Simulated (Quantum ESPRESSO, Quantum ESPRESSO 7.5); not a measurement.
## Tuning the work function of W(110)

Wanted: work-function changes of W(110) along a row of adsorbates.

Calculated with Quantum ESPRESSO 7.5; plane-wave DFT, PBE, GBRV ultrasoft pseudopotentials.

Experimental background.

For W (clean (110) face), “Anisotropic work function of elemental crystals” (2019, arxiv:1902.07811) quotes earlier work: work function (clean (110) face) 5.25 eV.

## 1. The starting structure

The cell holds 5 atoms: 5 W. Its edges and angles: a = 2.737 Å, b = 2.737 Å, c = 24.938 Å, α = 90.0°, β = 90.0°, γ = 70.5°. It derives from W. Vacuum lies along c.

This is the clean slab. Each overlayer is one atom a surface cell, set on the top site and held there by symmetry.

## 2. Relaxing the ions, clean face, with nosym = False

A first try, with the settings that serve most slabs.

clean.relax.try.in

```
&control
  prefix = 'clean.relax'
  outdir = './out'
  pseudo_dir = './pseudo'
  nstep = 40
  forc_conv_thr = 0.001
  calculation = 'relax'
/
&system
  ibrav = 0
  nat = 5
  ntyp = 1
  ecutwfc = 40
  ecutrho = 200
  occupations = 'smearing'
  smearing = 'mv'
  degauss = 0.02
/
&electrons
  conv_thr = 1e-07
  mixing_beta = 0.4
  electron_maxstep = 120
  mixing_mode = 'local-TF'
/
&ions
/
ATOMIC_SPECIES
  W   183.8400  w_pbe_v1.2.uspp.F.UPF
CELL_PARAMETERS angstrom
  2.23445742854949 -1.58000000000000 0.00000000000000
  2.23445742854949 1.58000000000000 0.00000000000000
  0.00000000000000 0.00000000000000 24.93782971419796
ATOMIC_POSITIONS crystal
  W   0.000000000000 0.000000000000 0.320797763546 0 0 0
  W   0.500000000000 0.500000000000 0.410398881773 0 0 0
  W   0.000000000000 0.000000000000 0.500000000000 0 0 0
  W   0.500000000000 0.500000000000 0.589601118227
  W   0.000000000000 0.000000000000 0.679202236454
K_POINTS automatic
  10 10 1 0 0 0
```

Launch:

```sh
> OMP_NUM_THREADS=1 mpirun -n 4 pw.x -nk 4 -in clean.relax.try.in > clean.relax.try.out
```

Output:

```text
Program PWSCF v.7.5 starts
[citation notice left out]

     Parallel version (MPI & OpenMP), running on       4 processor cores
     Number of MPI processes:                 4
     Threads/MPI process:                     1

     MPI processes distributed on     1 nodes
[...]
Current dimensions of program PWSCF are:
     Max number of different atomic species (ntypx) = 10
     Max number of k-points (npk) =  40000
     Max angular momentum in pseudopotentials (lmaxx) =  4
     Message from routine setup:
     using ibrav=0 with symmetry is DISCOURAGED, use correct ibrav instead

     K-points division:     npool     =       4
     Subspace diagonalization in iterative solution of the eigenvalue problem:
     a serial algorithm will be used

     G-vector sticks info
     --------------------
     sticks:   dense  smooth     PW     G-vecs:    dense   smooth      PW
     Sum         399     321     99                56799    40549    7627

     Using Slab Decomposition

     bravais-lattice index     =            0
     lattice parameter (alat)  =       5.1715  a.u.
     unit-cell volume          =    1188.2681 (a.u.)^3
     number of atoms/cell      =            5
     number of atomic types    =            1
     number of electrons       =        70.00
     number of Kohn-Sham states=           42
     kinetic-energy cutoff     =      40.0000  Ry
     charge density cutoff     =     200.0000  Ry
     scf convergence threshold =      1.0E-07
     mixing beta               =       0.4000
     number of iterations used =            8  local-TF  mixing
     energy convergence thresh.=      1.0E-04
     force convergence thresh. =      1.0E-03
     Exchange-correlation= SLA  PW   PBE  PBE
                           (   1   4   3   4   0   0   0)
     nstep                     =           40

[...]
PseudoPot. # 1 for W  read from file:
     ./pseudo/w_pbe_v1.2.uspp.F.UPF
     Pseudo is Ultrasoft + core correction, Zval = 14.0
     Generated by new atomic code, or converted to UPF format
     Using radial grid of  923 points,  8 beta functions with:
                l(1) =   0
                l(2) =   0
                l(3) =   0
                l(4) =   1
                l(5) =   1
                l(6) =   2
                l(7) =   2
                l(8) =   3
     Q(r) pseudized with  6 coefficients,  rinner =    1.350   1.350   1.350
                                                       1.350   1.350   1.350
                                                       1.350

     atomic species   valence    mass     pseudopotential
     W                14.00   183.84000     W ( 1.00)

      8 Sym. Ops., with inversion, found

   Cartesian axes

     site n.     atom                  positions (alat units)
[...]
negative rho (up, down):  3.205E-01 0.000E+00

[...]
total energy              =    -795.43868057 Ry
     estimated scf accuracy    <       0.37637239 Ry

[...]
iteration # 16     ecut=    40.00 Ry     beta= 0.40
[...]
negative rho (up, down):  3.319E-01 0.000E+00

[...]
total energy              =    -795.46883430 Ry
     estimated scf accuracy    <       0.00000064 Ry

     iteration # 17     ecut=    40.00 Ry     beta= 0.40
[...]
negative rho (up, down):  3.319E-01 0.000E+00

[...]
End of self-consistent calculation

          k = 0.0000 0.0000 0.0000 (  5029 PWs)   bands (ev):

   -66.6955 -66.6629 -66.5926 -66.4270 -66.4268 -31.4510 -31.1892 -30.8433
   -30.6455 -30.5333 -30.5283 -30.3535 -30.3126 -30.3059 -30.3054 -30.2741
   -30.1299 -30.1235 -29.9584 -29.9582  -1.7824  -0.6689   0.6353   1.3667
     1.4241   4.0481   4.5570   5.2583   5.8372   5.8667   6.0870   6.1670
     6.2936   6.2993   6.6600   7.4089   7.8016   8.1383   9.1829   9.3258
     9.4719   9.5381

[...]
the Fermi energy is     7.6223 ev

!    total energy              =    -795.46883438 Ry
     estimated scf accuracy    <       0.00000004 Ry
     smearing contrib. (-TS)   =      -0.00209512 Ry
     internal energy E=F+TS    =    -795.46673926 Ry

     The total energy is F=E-TS. E is the sum of the following terms:
     one-electron contribution =   -6028.09100782 Ry
     hartree contribution      =    3017.85695507 Ry
     xc contribution           =    -205.99827244 Ry
     ewald contribution        =    2420.76558593 Ry

     convergence has been achieved in  17 iterations

     negative rho (up, down):  3.319E-01 0.000E+00

     Forces acting on atoms (cartesian axes, Ry/au):

     atom    1 type  1   force =     0.00000000    0.00000000    0.01302285
     atom    2 type  1   force =     0.00000000    0.00000000   -0.02680694
     atom    3 type  1   force =     0.00000000    0.00000000    0.00000000
     atom    4 type  1   force =     0.00000000    0.00000000    0.02680694
     atom    5 type  1   force =     0.00000000    0.00000000   -0.01302285

     Total force =     0.029803     Total SCF correction =     0.000382

     BFGS Geometry Optimization
     Energy error            =      6.0E-04 Ry
     Gradient error          =      2.7E-02 Ry/Bohr

     number of scf cycles    =   1
     number of bfgs steps    =   0

     energy             new  =    -795.4688343846 Ry

     new trust radius        =       0.0268069364 bohr
     new conv_thr            =       0.0000001000 Ry

ATOMIC_POSITIONS (crystal)
W                0.0000000000        0.0000000000        0.3207977635    0   0   0
W                0.5000000000        0.5000000000        0.4103988818    0   0   0
W                0.0000000000        0.0000000000        0.5000000000    0   0   0
W                0.5000000000        0.5000000000        0.5901699576
W                0.0000000000        0.0000000000        0.6789258933

 %%%%%%%%%%%%%%%%%%%%%%%%%%%%%%%%%%%%%%%%%%%%%%%%%%%%%%%%%%%%%%%%%%%%%%%%%%%%%%
     Error in routine checkallsym (1):
     some of the original symmetry operations not satisfied
 %%%%%%%%%%%%%%%%%%%%%%%%%%%%%%%%%%%%%%%%%%%%%%%%%%%%%%%%%%%%%%%%%%%%%%%%%%%%%%

     stopping ...
[the rest left out]
```

The job ended after 71 s (4 MPI ranks of Arm Neoverse V1, shared host; peak memory 0.75 GiB).

This try failed: “checkallsym (1): some of the original symmetry operations not satisfied”.

The message: “checkallsym (1): some of the original symmetry operations not satisfied”. The slab starts symmetric, and holding atoms on one side alone breaks that symmetry at the first step; without symmetry the check falls away, at the price of more k points.

## 3. Relaxation with pw.x, clean face

The run is repeated without symmetry.

The upper layers and the overlayer are relaxed in a plain periodic cell; the small field of the images is left in for this step. Atoms flagged 0 0 0 are held.

clean.relax.in, as its differences from the input of step 2:

```diff
@@ -17,2 +17,3 @@
   degauss = 0.02
+  nosym = .true.
 /
```

Launch:

```sh
> OMP_NUM_THREADS=1 mpirun -n 4 pw.x -nk 4 -in clean.relax.in > clean.relax.out
```

Output:

```text
[banner, memory and clock lines left out]
Program PWSCF v.7.5 starts
[citation notice left out]

[...]
bravais-lattice index     =            0
     lattice parameter (alat)  =       5.1715  a.u.
     unit-cell volume          =    1188.2681 (a.u.)^3
     number of atoms/cell      =            5
     number of atomic types    =            1
     number of electrons       =        70.00
     number of Kohn-Sham states=           42
     kinetic-energy cutoff     =      40.0000  Ry
     charge density cutoff     =     200.0000  Ry
     scf convergence threshold =      1.0E-07
     mixing beta               =       0.4000
     number of iterations used =            8  local-TF  mixing
     energy convergence thresh.=      1.0E-04
     force convergence thresh. =      1.0E-03
     Exchange-correlation= SLA  PW   PBE  PBE
                           (   1   4   3   4   0   0   0)
     nstep                     =           40

[...]
PseudoPot. # 1 for W  read from file:
     ./pseudo/w_pbe_v1.2.uspp.F.UPF
     Pseudo is Ultrasoft + core correction, Zval = 14.0
     Generated by new atomic code, or converted to UPF format
     Using radial grid of  923 points,  8 beta functions with:
                l(1) =   0
                l(2) =   0
                l(3) =   0
                l(4) =   1
                l(5) =   1
                l(6) =   2
                l(7) =   2
                l(8) =   3
     Q(r) pseudized with  6 coefficients,  rinner =    1.350   1.350   1.350
                                                       1.350   1.350   1.350
                                                       1.350

     atomic species   valence    mass     pseudopotential
     W                14.00   183.84000     W ( 1.00)

     No symmetry found

[...]
number of k points=    52  Marzari-Vanderbilt smearing, width (Ry)=  0.0200
[...]
Dense  grid:    56799 G-vectors     FFT dimensions: (  24,  24, 216)

     Smooth grid:    40549 G-vectors     FFT dimensions: (  24,  24, 192)

     Initial potential from superposition of free atoms

     starting charge      69.4983, renormalised to      70.0000

     negative rho (up, down):  3.195E-01 0.000E+00
     Starting wfcs are   65 randomized atomic wfcs

     per-process dynamical memory:    84.3 Mb

     Self-consistent Calculation

     iteration #  1     ecut=    40.00 Ry     beta= 0.40
     Davidson diagonalization with overlap
     ethr =  1.00E-02,  avg # of iterations =  2.0

     negative rho (up, down):  3.186E-01 0.000E+00

     total energy              =    -795.53228698 Ry
     estimated scf accuracy    <       0.80302342 Ry

     iteration #  2     ecut=    40.00 Ry     beta= 0.40
[...]
negative rho (up, down):  3.205E-01 0.000E+00

[...]
total energy              =    -795.43858130 Ry
     estimated scf accuracy    <       0.37624688 Ry

     iteration #  3     ecut=    40.00 Ry     beta= 0.40
[...]
negative rho (up, down):  3.257E-01 0.000E+00

[...]
total energy              =    -795.46834107 Ry
     estimated scf accuracy    <       0.01205048 Ry

     iteration #  4     ecut=    40.00 Ry     beta= 0.40
[...]
negative rho (up, down):  3.337E-01 0.000E+00

[...]
total energy              =    -795.46901859 Ry
     estimated scf accuracy    <       0.00494880 Ry

     iteration #  5     ecut=    40.00 Ry     beta= 0.40
[...]
negative rho (up, down):  3.337E-01 0.000E+00

[...]
total energy              =    -795.46983464 Ry
     estimated scf accuracy    <       0.01063733 Ry

     iteration #  6     ecut=    40.00 Ry     beta= 0.40
[...]
negative rho (up, down):  3.345E-01 0.000E+00

[...]
total energy              =    -795.46995427 Ry
     estimated scf accuracy    <       0.01058890 Ry

[...]
iteration # 14     ecut=    40.00 Ry     beta= 0.40
[...]
negative rho (up, down):  3.318E-01 0.000E+00

[...]
total energy              =    -795.46882701 Ry
     estimated scf accuracy    <       0.00008753 Ry

     iteration # 15     ecut=    40.00 Ry     beta= 0.40
[...]
negative rho (up, down):  3.318E-01 0.000E+00

[...]
total energy              =    -795.46883362 Ry
     estimated scf accuracy    <       0.00000256 Ry

     iteration # 16     ecut=    40.00 Ry     beta= 0.40
[...]
negative rho (up, down):  3.319E-01 0.000E+00

[...]
total energy              =    -795.46883432 Ry
     estimated scf accuracy    <       0.00000111 Ry

     iteration # 17     ecut=    40.00 Ry     beta= 0.40
[...]
negative rho (up, down):  3.319E-01 0.000E+00

[...]
End of self-consistent calculation

          k = 0.0000 0.0000 0.0000 (  5029 PWs)   bands (ev):

   -66.6952 -66.6629 -66.5921 -66.4262 -66.4259 -31.4507 -31.1889 -30.8426
   -30.6452 -30.5331 -30.5278 -30.3531 -30.3123 -30.3058 -30.3053 -30.2736
   -30.1291 -30.1228 -29.9576 -29.9575  -1.7821  -0.6687   0.6356   1.3670
     1.4244   4.0484   4.5573   5.2588   5.8376   5.8672   6.0872   6.1674
     6.2939   6.2997   6.6603   7.4091   7.8019   8.1385   9.1832   9.3262
     9.4741   9.5385

          k = 0.0612 0.0866 0.0000 (  5065 PWs)   bands (ev):

   -66.6863 -66.6559 -66.5875 -66.4203 -66.4200 -31.4184 -31.1811 -30.8788
   -30.6792 -30.5898 -30.5370 -30.3728 -30.3579 -30.3457 -30.3421 -30.3068
   -30.1761 -30.1637 -29.9998 -29.9997  -1.4319  -0.3418   0.9647   1.7181
     1.7823   4.1247   4.6030   5.2844   5.5359   5.7236   5.8964   6.0142
     6.0753   6.5308   6.9405   7.0491   7.5890   8.1454   8.9461   9.0572
     9.4341   9.4706

[...]
the Fermi energy is     7.6226 ev

!    total energy              =    -795.46883440 Ry
     estimated scf accuracy    <          6.6E-09 Ry
     smearing contrib. (-TS)   =      -0.00209543 Ry
     internal energy E=F+TS    =    -795.46673897 Ry

     The total energy is F=E-TS. E is the sum of the following terms:
     one-electron contribution =   -6028.08832583 Ry
     hartree contribution      =    3017.85415176 Ry
     xc contribution           =    -205.99815083 Ry
     ewald contribution        =    2420.76558593 Ry

     convergence has been achieved in  17 iterations

     negative rho (up, down):  3.319E-01 0.000E+00

     Forces acting on atoms (cartesian axes, Ry/au):

     atom    1 type  1   force =     0.00000023   -0.00000023    0.01301804
     atom    2 type  1   force =    -0.00000007    0.00000025   -0.02683124
     atom    3 type  1   force =    -0.00000020   -0.00000052    0.00000123
     atom    4 type  1   force =     0.00000004   -0.00000004    0.02683181
     atom    5 type  1   force =    -0.00000000    0.00000054   -0.01301984

     Total force =     0.029824     Total SCF correction =     0.000288

     BFGS Geometry Optimization
     Energy error            =      6.0E-04 Ry
     Gradient error          =      2.7E-02 Ry/Bohr

     number of scf cycles    =   1
     number of bfgs steps    =   0

     energy             new  =    -795.4688344007 Ry

     new trust radius        =       0.0268318074 bohr
     new conv_thr            =       0.0000001000 Ry

ATOMIC_POSITIONS (crystal)
W                0.0000000000        0.0000000000        0.3207977635    0   0   0
W                0.5000000000        0.5000000000        0.4103988818    0   0   0
W                0.0000000000        0.0000000000        0.5000000000    0   0   0
W                0.5000000116        0.4999999980        0.5901704854
W               -0.0000000906        0.0000000898        0.6789259574

[...]
NEW-OLD atomic charge density approx. for the potential

     negative rho (up, down):  3.295E-01 0.000E+00

     per-process dynamical memory:   103.7 Mb

[...]
!    total energy              =    -795.46953300 Ry
[...]
Total force =     0.016986     Total SCF correction =     0.001084
[...]
number of bfgs steps    =   1
[...]
energy             new  =    -795.4695329965 Ry
[...]
new trust radius        =       0.0295149881 bohr
[...]
!    total energy              =    -795.46985693 Ry
[...]
Total force =     0.003393     Total SCF correction =     0.000126
[...]
number of bfgs steps    =   2
[...]
energy             new  =    -795.4698569348 Ry
[...]
new trust radius        =       0.0072856726 bohr
[...]
!    total energy              =    -795.46987478 Ry
[...]
Total force =     0.001754     Total SCF correction =     0.000085
[...]
number of bfgs steps    =   4
[...]
energy             new  =    -795.4698747797 Ry
[...]
WARNING: bfgs curvature condition failed, Theta= 0.990
     new trust radius        =       0.0023299654 bohr
[...]
Self-consistent Calculation

[...]
iteration #  9     ecut=    40.00 Ry     beta= 0.40
[...]
negative rho (up, down):  3.306E-01 0.000E+00

[...]
End of self-consistent calculation

          k = 0.0000 0.0000 0.0000 (  5029 PWs)   bands (ev):

   -66.6705 -66.6340 -66.5759 -66.4059 -66.3745 -31.4195 -31.1784 -30.8216
   -30.6141 -30.5116 -30.4788 -30.3390 -30.2855 -30.2854 -30.2730 -30.2543
   -30.1062 -30.0768 -29.9384 -29.9178  -1.7441  -0.6668   0.6581   1.3932
     1.4379   4.0905   4.5455   5.2623   5.8085   5.9127   6.1232   6.1975
     6.2909   6.3696   6.7104   7.4594   7.7531   8.1774   9.2109   9.3603
     9.4769   9.5429

          k = 0.0612 0.0866 0.0000 (  5065 PWs)   bands (ev):

   -66.6617 -66.6269 -66.5712 -66.4000 -66.3688 -31.3872 -31.1690 -30.8587
   -30.6506 -30.5557 -30.5096 -30.3502 -30.3282 -30.3239 -30.3128 -30.2870
   -30.1512 -30.1198 -29.9806 -29.9597  -1.3941  -0.3385   0.9868   1.7448
     1.7956   4.1672   4.5922   5.2873   5.5089   5.7560   5.9309   6.0415
     6.1188   6.5795   6.9951   7.0732   7.6166   8.1079   8.9825   9.0892
     9.4385   9.4767

[...]
k =-0.1837-
```

Elapsed: 8.5 min, on 4 MPI ranks; peak memory 0.81 GiB; 34 min of CPU time.

Step by step:

```
step  energy less that of the first step (eV)  largest force (eV/Å)
   1                                   0.0000                0.6899
   2                                  -0.0095                0.4001
   3                                  -0.0139                0.0870
   4                                  -0.0141                0.0429
   5                                  -0.0142                0.0446
   6                                  -0.0142                0.0417
   7                                  -0.0143                0.0349
   8                                  -0.0144                0.0226
```

The atoms that moved most (Å):

```
atom     dx     dy      dz  length
  W4  0.000  0.000   0.038   0.038
  W5  0.000  0.000  -0.008   0.008
```

Final coordinates:

```xyz
5
Lattice="2.2345 -1.5800 0.0000 2.2345 1.5800 0.0000 0.0000 0.0000 24.9378" Properties=species:S:1:pos:R:3
W     0.0000    0.0000    8.0000
W     2.2345    0.0000   10.2345
W     0.0000    0.0000   12.4689
W     2.2345    0.0000   14.7417
W     0.0000    0.0000   16.9303
```

The relaxation lowers the energy by 3 meV an atom. On the free atoms the largest force ends at 0.023 eV/Å.

Numbers from this step:

- free energy: -10822.9192 eV
- Fermi energy: 7.637 eV

(Continued in part 2 of 10.)

[Logs are printed without paths, hosts, clocks, repeated set-up lines and the standing remarks that a program may print on its own settings, such as how far it seeks lower states.]

[Hosts, paths, dates, database ids (printed as entryN), source tags and the programs' standing remarks are cut or masked in the printed files.]

[Maps of the electrostatic potential energy from the unnamed code leave out the sawtooth potential of an applied field or a dipole correction, so their vacuum need not be flat; planar profiles and work functions include it.]
